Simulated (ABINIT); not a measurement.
Planning a run of ABINIT 10.8.3 on CaS (Oldhamite). The input:

```
acell 3*1.0 Angstrom
rprim 
  -0.000000000000 2.843000000000 2.843000000000
  2.843000000000 -0.000000000000 2.843000000000
  2.843000000000 2.843000000000 -0.000000000000
ntypat 2
znucl 20 16
natom 2
typat 1 2
xred 
  0.000000000000 0.000000000000 0.000000000000
  0.500000000000 0.500000000000 0.500000000000
pp_dirpath "pseudos"
pseudos "Ca.upf, S.upf"
ecut 30
ngkpt 4 4 4
nshiftk 1
shiftk 0 0 0
kptopt 1
chksymbreak 0
istwfk *1
occopt 1
irdwfk 1
optdriver 4
nband 50
gwcalctyp 10
ecutsigx 30
symsigma 1
nkptgw 8
kptgw 
  0.0000000000 0.0000000000 0.0000000000
  0.2500000000 0.0000000000 0.0000000000
  0.5000000000 0.0000000000 0.0000000000
  0.2500000000 0.2500000000 0.0000000000
  0.5000000000 0.2500000000 0.0000000000
  -0.2500000000 0.2500000000 0.0000000000
  0.5000000000 0.5000000000 0.0000000000
  -0.2500000000 0.5000000000 0.2500000000
bdgw 
  1 14
  1 14
  1 14
  1 14
  1 14
  1 14
  1 14
  1 14
ecuteps 3.9
irdscr 1
ppmodel 1
irdqps 1
indata_prefix "in"
outdata_prefix "out"
tmpdata_prefix "tmp"
```

The database entry behind the starting cell differs from later determinations by our own check (0.1 to 0.3 % short, probably kX units), so it need not match the best structure at ambient conditions.

```sh
OMP_NUM_THREADS=1 mpirun -n 4 abinit run.abi > log
```

**Question.** How long will it take on 4 MPI ranks of Arm Neoverse V1, shared host, and how much memory?

It took 27 s; on shared hardware allow 14 s to 54 s. Peak host memory was 0.96 GiB.

[Paths, hosts, dates, memory and timing lines, banners, echoed tables and standing remarks are left out of the program output.]

[Logs are printed without paths, hosts, clocks, repeated set-up lines and the standing remarks that a program may print on its own settings, such as how far it seeks lower states.]

[Runs of the session that timed out or met a known fault of the program may be left out.]

[Hosts, paths, dates, database ids (printed as entryN), source tags and the programs' standing remarks are cut or masked in the printed files.]

[G0W0 gaps are taken among the corrected bands and points alone; a level outside them can change the order at an edge.]

[Where the unnamed code stands beside ABINIT at settings called matched, ABINIT's density can come from a denser mesh and the files from another edition; pairs whose starting gaps differed by over 0.03 eV were left out, so agreement reads better than it is.]
